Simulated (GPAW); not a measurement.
## ZrC: what the settings do to the optical spectrum

Settings are changed, step by step, from a base run on ZrC. The cell comes from an older database entry, whose edges can differ from later determinations, mostly by under a per cent.

Program: GPAW 26.7.0. Level of theory: DFT, PBE, plane-wave PAW (GPAW data sets), scalar-relativistic, RPA, optical limit. Results are calculated unless marked as measured.

The database entry behind the starting cell differs from later determinations by our own check (an axis about 0.7 % long against later determinations), so it need not match the best structure at ambient conditions.

## (1) Starting point

The structure is cubic, space group Fm-3m (No. 225). The conventional cell has a = 4.730 Å, b = 4.730 Å, c = 4.730 Å, α = 90.00°, β = 90.00°, γ = 90.00°. Zr has 6 C at 2.37 Å nearest. C has 6 Zr at 2.37 Å nearest. Farther neighbours are not listed.

As a file:

```cif
data_structure
_symmetry_space_group_name_H-M 'P 1'
_symmetry_Int_Tables_number 1
_cell_length_a 3.3446
_cell_length_b 3.3446
_cell_length_c 3.3446
_cell_angle_alpha 60.000
_cell_angle_beta 60.000
_cell_angle_gamma 60.000
_cell_volume 26.46
loop_
_atom_site_label
_atom_site_type_symbol
_atom_site_fract_x
_atom_site_fract_y
_atom_site_fract_z
_atom_site_occupancy
Zr1 Zr 0.50000 0.50000 0.50000 1
C2 C 0.00000 0.00000 0.00000 1
```

## (2) Ground state

First the ground state: is it a metal or has it a gap?

This step: DFT, PBE, plane-wave PAW (GPAW data sets), scalar-relativistic, ground state (GPAW 26.7.0).

The input, gs.py:

```python
from ase import Atoms
from ase.dft.bandgap import bandgap
from gpaw import GPAW, PW, FermiDirac

atoms = Atoms(['Zr', 'C'],
              cell=[[0.000000000000, 2.365000000000, 2.365000000000],
                    [2.365000000000, 0.000000000000, 2.365000000000],
                    [2.365000000000, 2.365000000000, 0.000000000000]],
              scaled_positions=[[0.500000000000, 0.500000000000, 0.500000000000],
                                [0.000000000000, 0.000000000000, 0.000000000000]],
              pbc=[True, True, True])
atoms.calc = GPAW(mode=PW(400), xc='PBE', kpts={'size': (8, 8, 8), 'gamma': True},
                  occupations=FermiDirac(0.05), maxiter=150, txt='gs.txt')
print('energy (eV)', atoms.get_potential_energy())
print('Fermi level (eV)', atoms.calc.get_fermi_level())
print('valence electrons', atoms.calc.get_number_of_electrons())
print('gap (eV)', bandgap(atoms.calc, output=None)[0])
print('direct gap (eV)', bandgap(atoms.calc, direct=True, output=None)[0])
atoms.calc.write('gs.gpw')
```

Run with:

```sh
> OMP_NUM_THREADS=1 python gs.py
```

Numbers of over 12 decimals in the logs are rounded to 6 here.

What it wrote:

```text
__  _  _
 | _ |_)|_||  |
 |__||  | ||/\| - 26.7.0

Versions:
  Python: 3.12.14
  ASE:    3.29.0
  Numpy:  2.5.5
  Scipy:  1.18.1
  Libxc:  7.0.0

Input parameters:
  mode=PW(ecut=400.0),
  kpts=MonkhorstPack(size=(8, 8, 8), gamma=True),
  maxiter=150,
  occupations=Occupations(name='fermi-dirac', width=0.05, fixmagmom=False),
  xc=XC(name='PBE')

Diagonalizing LCAO Hamiltonian
Converting LCAO to pw mode

[...]
| band index |      eig [eV] | occ [0-2] |
|          0 |       -37.946 |     2.000 |
|          1 |       -15.681 |     2.000 |
|          2 |       -15.681 |     2.000 |
[...]
|         12 |        12.990 |     0.000 |
|         13 |        17.298 |     0.000 |

No gap
No difference between direct/indirect transitions

--- standard output ---
energy (eV) -18.240764
Fermi level (eV) 10.193334
valence electrons 16.0
gap (eV) 0.0
direct gap (eV) 0.0
[key lines of the parts left out:]
Converged in 9 steps
Free energy:     -18.242212
dipole moment: (-9.420595, -9.420595, -9.420595)  # |e|*Ang
```

Wall time 3.9 s (1 thread of Arm Neoverse V2, shared host); peak memory 0.13 GiB.

Numbers from this step:

- energy: -18.24 eV
- Fermi energy: 10.19 eV
- electrons: 16

There are states at the Fermi level within the smearing, so the occupations stay smeared and the carriers get a Drude term.

## (3) Bands for the response

The response needs many more empty bands than the density does.

This step: DFT, PBE, plane-wave PAW (GPAW data sets), scalar-relativistic, bands at fixed density (GPAW 26.7.0).

The input, nscf.py:

```python
from ase.dft.bandgap import bandgap
from gpaw import GPAW, FermiDirac

calc = GPAW('gs.gpw').fixed_density(kpts={'size': (24, 24, 24), 'gamma': True}, nbands=30, convergence={'bands': 24},
                                    occupations=FermiDirac(0.05), txt='nscf.txt')
print('gap (eV)', bandgap(calc, output=None)[0])
print('direct gap (eV)', bandgap(calc, direct=True, output=None)[0])
print('top band over the Fermi level (eV)', min(calc.get_eigenvalues(kpt=k)[23] for k in range(len(calc.get_ibz_k_points()))) - calc.get_fermi_level())
calc.write('full.gpw', mode='all')
```

Run with:

```sh
> OMP_NUM_THREADS=1 python nscf.py
```

What it wrote:

```text
Diagonalizing LCAO Hamiltonian
Converting LCAO to pw mode
convergence criteria:
- Maximum integral of absolute [eigenst]ate change: 4e-08 eV^2 / valence electron
maximum number of iterations: 150

SCF iterations
|iter     |      energy | eigst |  dens |
|iter:   1||             | +2.68 |       |
|iter:   2||             | +0.69 |       |
|iter:   3||             | -0.98 |       |
|iter:   4||             | -2.93 |       |
|iter:   5||             | -4.65 |       |
|iter:   6||             | -6.55 |       |
|iter:   7||             | -7.63c|       |
SCF steps: 7
  __  _  _
 | _ |_)|_||  |
 |__||  | ||/\| - 26.7.0

Versions:
  Python: 3.12.14
  ASE:    3.29.0
  Numpy:  2.5.5
  Scipy:  1.18.1
  Libxc:  7.0.0

Input parameters:
  mode=PW(ecut=400.0),
  convergence={'bands': 24},
  gpts=array([16, 16, 16]),
  kpts=MonkhorstPack(size=(24, 24, 24), gamma=True),
  maxiter=150,
  nbands=30,
  occupations=Occupations(name='fermi-dirac', width=0.05, fixmagmom=False),
  parallel={},
  xc=XC(name='PBE')

--- standard output ---
gap (eV) 0.0
direct gap (eV) 0.0
top band over the Fermi level (eV) 27.121505
```

The job ended after 59 s (1 thread; peak memory 0.28 GiB).

## (4) Dielectric function, RPA

Transitions between filled and empty bands, summed over the zone, give the optical response, so mesh, band count and broadening shape it.

The induced potential is part of this response.

This step: DFT, PBE, plane-wave PAW (GPAW data sets), scalar-relativistic, RPA, optical limit (GPAW 26.7.0).

The input, df.py:

```python
from gpaw.response.df import DielectricFunction

df = DielectricFunction('full.gpw', frequencies={'type': 'nonlinear', 'domega0': 0.03, 'omega2': 8},
                        ecut=30,
                        eta=0.1,
                        nbands=24,
                        rate=0.03,
                        txt='df.txt')
for direction in ['x']:
    df.get_dielectric_function(xc='RPA', direction=direction, filename=f'df_{direction}.csv')
```

Run with:

```sh
> OMP_NUM_THREADS=1 python df.py
```

What it wrote:

```text
Using integrator: PointIntegrator
NonLinearFrequencyDescriptor(from 0.000 to 80.325 eV, 520 points)
Nonperiodic BCs:  [False False False]
Using integrator: PointIntegrator
NonLinearFrequencyDescriptor(from 0.000 to 80.325 eV, 520 points)
Nonperiodic BCs:  [False False False]
Using integrator: PointIntegrator

Calculating chi0 body with:
    Ground state adapter containing:
    Number of spins: 1
    Number of kpoints: 13824
    Number of irreducible kpoints: 413
    Number of completely occupied states: 5
    Number of partially occupied states: 9

[...]
Integral kind: spectral function wings

Calculating drude chi0 with:
    Number of frequency points:520
    Plasma frequency decay rate: 0.03 eV

    Ground state adapter containing:
    Number of spins: 1
    Number of kpoints: 13824
    Number of irreducible kpoints: 413
    Number of completely occupied states: 5
    Number of partially occupied states: 9

Symmetries of q_c:
    Direct symmetries (Uq -> q): 48
    Indirect symmetries (TUq -> q): 0
In total 48 allowed symmetries.

413 groups of equivalent kpoints. 97.012442% reduction.

Integral kind: intraband
Plasma frequency:
[[3.11+0.j 0.  +0.j 0.  +0.j]
 [0.  +0.j 3.11+0.j 0.  +0.j]
 [0.  +0.j 0.  +0.j 3.11+0.j]]
```

Wall time 15 s (1 thread); peak memory 0.24 GiB.

Read-outs, printed or worked out from the files:

* main peak of the optical conductivity above 1 eV, first axis: 7.656 eV

Im ε, E ∥ x against photon energy; read off at these points:

```tsv
photon energy (eV)	Im ε, E ∥ x
0.5	46.6
1.0	24.0
1.5	17.6
2.0	16.2
2.5	13.0
3.0	10.8
3.5	10.1
4.0	10.1
4.5	9.43
5.0	8.84
5.5	8.31
6.0	8.44
6.5	8.27
7.0	6.69
7.5	8.14
8.0	5.65
8.5	5.30
9.0	4.60
9.5	5.05
10.0	5.13
10.5	3.63
11.0	2.30
11.5	1.82
12.0	1.30
12.5	1.33
13.0	1.38
13.5	1.42
14.0	1.23
14.5	1.16
```

## (5) Local-field cutoff, 130 eV

The size of the dielectric matrix is changed.

Changes to df.py since step 4:

```diff
@@ -3,3 +3,3 @@
 df = DielectricFunction('full.gpw', frequencies={'type': 'nonlinear', 'domega0': 0.03, 'omega2': 8},
-                        ecut=30,
+                        ecut=130,
                         eta=0.1,
```

Run with:

```sh
> OMP_NUM_THREADS=1 python df.py
```

What it wrote:

```text
Using integrator: PointIntegrator
NonLinearFrequencyDescriptor(from 0.000 to 80.325 eV, 520 points)
Nonperiodic BCs:  [False False False]
Using integrator: PointIntegrator
NonLinearFrequencyDescriptor(from 0.000 to 80.325 eV, 520 points)
Nonperiodic BCs:  [False False False]
Using integrator: PointIntegrator

Calculating chi0 body with:
    Ground state adapter containing:
    Number of spins: 1
    Number of kpoints: 13824
    Number of irreducible kpoints: 413
    Number of completely occupied states: 5
    Number of partially occupied states: 9

[...]
Integral kind: spectral function wings

Calculating drude chi0 with:
    Number of frequency points:520
    Plasma frequency decay rate: 0.03 eV

    Ground state adapter containing:
    Number of spins: 1
    Number of kpoints: 13824
    Number of irreducible kpoints: 413
    Number of completely occupied states: 5
    Number of partially occupied states: 9

Symmetries of q_c:
    Direct symmetries (Uq -> q): 48
    Indirect symmetries (TUq -> q): 0
In total 48 allowed symmetries.

413 groups of equivalent kpoints. 97.012442% reduction.

Integral kind: intraband
Plasma frequency:
[[3.11+0.j 0.  +0.j 0.  +0.j]
 [0.  +0.j 3.11+0.j 0.  +0.j]
 [0.  +0.j 0.  +0.j 3.11+0.j]]
```

It took 19 s on 1 thread; peak memory 0.43 GiB.

Numbers from this step:

```
main peak of the optical conductivity above 1 eV, first axis : 7.684 eV
```

The runs together. Table of Im ε by photon energy; read off at these points:

```tsv
photon energy (eV)	base run	local-field cutoff, 130 eV
0.5	46.6	46.5
1.0	24.0	24.1
1.5	17.6	17.7
2.0	16.2	16.2
2.5	13.0	13.0
3.0	10.8	10.7
3.5	10.1	9.97
4.0	10.1	9.83
4.5	9.43	9.10
5.0	8.84	8.49
5.5	8.31	7.87
6.0	8.44	7.89
6.5	8.27	7.73
7.0	6.69	6.09
7.5	8.14	7.23
8.0	5.65	5.52
8.5	5.30	4.99
9.0	4.60	4.36
9.5	5.05	4.79
10.0	5.13	5.21
10.5	3.63	4.22
11.0	2.30	2.65
11.5	1.82	2.04
12.0	1.30	1.39
12.5	1.33	1.36
13.0	1.38	1.36
13.5	1.42	1.29
14.0	1.23	1.16
14.5	1.16	1.12
```

The conductivity's main peak above 1 eV goes from 7.66 to 7.68 eV, at about the same cost with the bands' step included (this step alone took 19 s, against 15 s).

## (6) Broadening, 0.5 eV

Only the lines' width or shape changes, not the transitions.

Changes to df.py since step 5:

```diff
@@ -3,4 +3,4 @@
 df = DielectricFunction('full.gpw', frequencies={'type': 'nonlinear', 'domega0': 0.03, 'omega2': 8},
-                        ecut=130,
-                        eta=0.1,
+                        ecut=30,
+                        eta=0.5,
                         nbands=24,
```

Run with:

```sh
> OMP_NUM_THREADS=1 python df.py
```

What it wrote:

```text
Using integrator: PointIntegrator
NonLinearFrequencyDescriptor(from 0.000 to 80.325 eV, 520 points)
Nonperiodic BCs:  [False False False]
Using integrator: PointIntegrator
NonLinearFrequencyDescriptor(from 0.000 to 80.325 eV, 520 points)
Nonperiodic BCs:  [False False False]
Using integrator: PointIntegrator

Calculating chi0 body with:
    Ground state adapter containing:
    Number of spins: 1
    Number of kpoints: 13824
    Number of irreducible kpoints: 413
    Number of completely occupied states: 5
    Number of partially occupied states: 9

[...]
Integral kind: spectral function wings

Calculating drude chi0 with:
    Number of frequency points:520
    Plasma frequency decay rate: 0.03 eV

    Ground state adapter containing:
    Number of spins: 1
    Number of kpoints: 13824
    Number of irreducible kpoints: 413
    Number of completely occupied states: 5
    Number of partially occupied states: 9

Symmetries of q_c:
    Direct symmetries (Uq -> q): 48
    Indirect symmetries (TUq -> q): 0
In total 48 allowed symmetries.

413 groups of equivalent kpoints. 97.012442% reduction.

Integral kind: intraband
Plasma frequency:
[[3.11+0.j 0.  +0.j 0.  +0.j]
 [0.  +0.j 3.11+0.j 0.  +0.j]
 [0.  +0.j 0.  +0.j 3.11+0.j]]
```

Run time: 16 s. Hardware: 1 thread; peak memory 0.24 GiB.

Numbers from this step:

```
main peak of the optical conductivity above 1 eV, first axis : 7.605 eV
```

The runs together. Table of Im ε by photon energy; read off at these points:

```tsv
photon energy (eV)	base run	broadening, 0.5 eV
0.5	46.6	22.1
1.0	24.0	17.9
1.5	17.6	15.1
2.0	16.2	13.1
2.5	13.0	11.5
3.0	10.8	10.3
3.5	10.1	9.72
4.0	10.1	9.38
4.5	9.43	8.96
5.0	8.84	8.45
5.5	8.31	8.15
6.0	8.44	8.06
6.5	8.27	7.60
7.0	6.69	6.90
7.5	8.14	6.81
8.0	5.65	6.03
8.5	5.30	5.29
9.0	4.60	4.86
9.5	5.05	4.70
10.0	5.13	4.41
10.5	3.63	3.55
11.0	2.30	2.65
11.5	1.82	2.08
12.0	1.30	1.71
12.5	1.33	1.56
13.0	1.38	1.50
13.5	1.42	1.44
14.0	1.23	1.34
14.5	1.16	1.27
```

The conductivity's main peak above 1 eV goes from 7.66 to 7.60 eV, at about the same cost with the bands' step included (this step alone took 16 s, against 15 s).

## (7) Tetrahedron sum

Another way to do the sum over the zone.

Changes to df.py since step 6:

```diff
@@ -4,4 +4,5 @@
                         ecut=30,
-                        eta=0.5,
+                        eta=0.1,
                         nbands=24,
+                        integrationmode='tetrahedron integration',
                         rate=0.03,
```

Run with:

```sh
> OMP_NUM_THREADS=1 python df.py
```

What it wrote:

```text
Using integrator: TetrahedronIntegrator
NonLinearFrequencyDescriptor(from 0.000 to 80.325 eV, 520 points)
Nonperiodic BCs:  [False False False]
Using integrator: TetrahedronIntegrator
NonLinearFrequencyDescriptor(from 0.000 to 80.325 eV, 520 points)
Nonperiodic BCs:  [False False False]
Using integrator: TetrahedronIntegrator

Calculating chi0 body with:
    Ground state adapter containing:
    Number of spins: 1
    Number of kpoints: 13824
    Number of irreducible kpoints: 413
    Number of completely occupied states: 5
    Number of partially occupied states: 9

[...]
In total 48 allowed symmetries.

413 groups of equivalent kpoints. 97.012442% reduction.

Calculating drude chi0 with:
    Number of frequency points:520
    Plasma frequency decay rate: 0.03 eV

    Ground state adapter containing:
    Number of spins: 1
    Number of kpoints: 13824
    Number of irreducible kpoints: 413
    Number of completely occupied states: 5
    Number of partially occupied states: 9

Symmetries of q_c:
    Direct symmetries (Uq -> q): 48
    Indirect symmetries (TUq -> q): 0
In total 48 allowed symmetries.

413 groups of equivalent kpoints. 97.012442% reduction.

Plasma frequency:
[[2.84+0.j 0.  -0.j 0.  -0.j]
 [0.  +0.j 2.84+0.j 0.  +0.j]
 [0.  +0.j 0.  +0.j 2.84+0.j]]
```

It took 20 s on 1 thread; peak memory 0.26 GiB.

This step gave:

```
main peak of the optical conductivity above 1 eV, first axis : 7.627 eV
```

The tetrahedron sum gives smoother curves; where it departs from the point sum, at least one of the two isn't converged on this mesh.

The Im ε has structure finer than the step of the table below, so its rows give means over 0.5 eV, whole bins alone (the curve runs from 0.305 to 15.0 eV). Peaks (eV: height): tetrahedron sum 6.28: 9.76, 7.61: 9.33.

The runs together. Im ε against photon energy; means over each step:

```tsv
photon energy (eV)	base run	tetrahedron sum
1.0	23.8	27.6
1.5	17.6	19.2
2.0	15.1	15.6
2.5	12.3	12.7
3.0	10.6	11.0
3.5	10.2	10.3
4.0	10.1	10.1
4.5	9.62	9.70
5.0	8.77	8.94
5.5	8.37	8.53
6.0	8.81	9.00
6.5	8.38	8.44
7.0	6.67	6.64
7.5	8.04	8.00
8.0	6.05	5.86
8.5	5.27	5.30
9.0	4.71	4.79
9.5	5.00	4.96
10.0	5.17	5.29
10.5	3.65	3.64
11.0	2.28	2.28
11.5	1.74	1.75
12.0	1.30	1.28
12.5	1.31	1.31
13.0	1.35	1.37
13.5	1.38	1.39
14.0	1.22	1.23
14.5	1.11	1.12
```

The conductivity's main peak above 1 eV goes from 7.66 to 7.63 eV, at about the same cost with the bands' step included (this step alone took 20 s, against 15 s).

## (8) Cost and result

Times include the step that made the bands; memory is that of the last step alone.

Times are for 1 thread of Arm Neoverse V2, shared host. Results by setting:

```tsv
no.	run	main peak of the optical conductivity above 1 eV, first axis (eV)	time	memory (GiB)
1	dielectric function, RPA	7.656	75 s	0.24
2	local-field cutoff, 130 eV	7.684	78 s	0.43
3	broadening, 0.5 eV	7.605	75 s	0.24
4	tetrahedron sum	7.627	80 s	0.26
```

## (9) Summary of results

```yaml
main_peak_of_the_optical_conductivity_above_1_ev_first_axis: 7.66 eV
```

What this shows: The conductivity's main peak above 1 eV changes by under 1 % in “broadening, 0.5 eV”, “tetrahedron sum” and “local-field cutoff, 130 eV”. The carriers' damping of 0.03 eV is typed, not computed; it shapes the response at the lowest energies. The sum runs over mesh points, so small or evenly spaced maxima can still be ripples of the mesh. In this version of GPAW the matrix elements of the optical limit are incomplete, which can lower ε − 1 by up to a tenth where first-row anions or d states rule, and shift it by more in d metals. GPAW's carrier term has the form −ωp²/(ω + i·rate)², which damps like twice the rate and fails at low energy, so the curves leave the lowest energies out.

[Machine, clock and banner lines and Python warnings are left out of the logs.]

[Logs are printed without paths, hosts, clocks, repeated set-up lines and the standing remarks that a program may print on its own settings, such as how far it seeks lower states.]

[Hosts, paths, dates, database ids (printed as entryN), source tags and the programs' standing remarks are cut or masked in the printed files.]
